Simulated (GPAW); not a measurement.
Two runs on LiF (Griceite).

```cif
data_structure
_symmetry_space_group_name_H-M 'P 1'
_symmetry_Int_Tables_number 1
_cell_length_a 2.8482
_cell_length_b 2.8482
_cell_length_c 2.8482
_cell_angle_alpha 60.000
_cell_angle_beta 60.000
_cell_angle_gamma 60.000
_cell_volume 16.34
loop_
_atom_site_label
_atom_site_type_symbol
_atom_site_fract_x
_atom_site_fract_y
_atom_site_fract_z
_atom_site_occupancy
Li1 Li 0.00000 0.00000 0.00000 1
F2 F 0.50000 0.50000 0.50000 1
```

The cell and positions come from the Crystallography Open Database and are kept as given unless a step says otherwise.

The first (GPAW, G0W0 on PBE, PAW, 6×6×6 mesh, 51 bands, screening to 125 eV, Godby-Needs plasmon pole) moved the gap on the mesh from 9.07 eV to 13.21 eV.

Q: What gap does the second give (GPAW, G0W0 with rALDA vertex on PBE, PAW, 6×6×6 mesh, 24 bands, screening to 75 eV, Godby-Needs plasmon pole)?

13.41 eV, that is +0.20 eV from the first. 

These stock PAW sets were not made for GW.

In the G0W0 with rALDA vertex run levels were corrected at 1 k point alone, so a gap called «on the mesh» is the least over those, and an edge elsewhere would be missed.

Wall times in the study that this comes from, which may hold more runs than are used here (GPAW, PBE, LiF, 2 atoms, k-mesh 6×6×6, cutoff 600 eV), all on 4 MPI ranks of Arm Neoverse V1, shared host:

| run | bands | screening cutoff | frequencies | wall time |
| --- | --- | --- | --- | --- |
| states at fixed density | 61 | – | – | 5.1 s |
| GW | 51 | 125 eV | plasmon pole | 38 s |
| GW | 24 | 75 eV | plasmon pole | 15 s |

Each time is that of one step. Some steps read the files of earlier runs, which need not all be listed here.

[Paths, hosts, dates, memory and timing lines, banners, echoed tables and standing remarks are left out of the program output.]

[Logs are printed without paths, hosts, clocks, repeated set-up lines and the standing remarks that a program may print on its own settings, such as how far it seeks lower states.]

[Runs of the session that timed out or met a known fault of the program may be left out.]

[Hosts, paths, dates, database ids (printed as entryN), source tags and the programs' standing remarks are cut or masked in the printed files.]
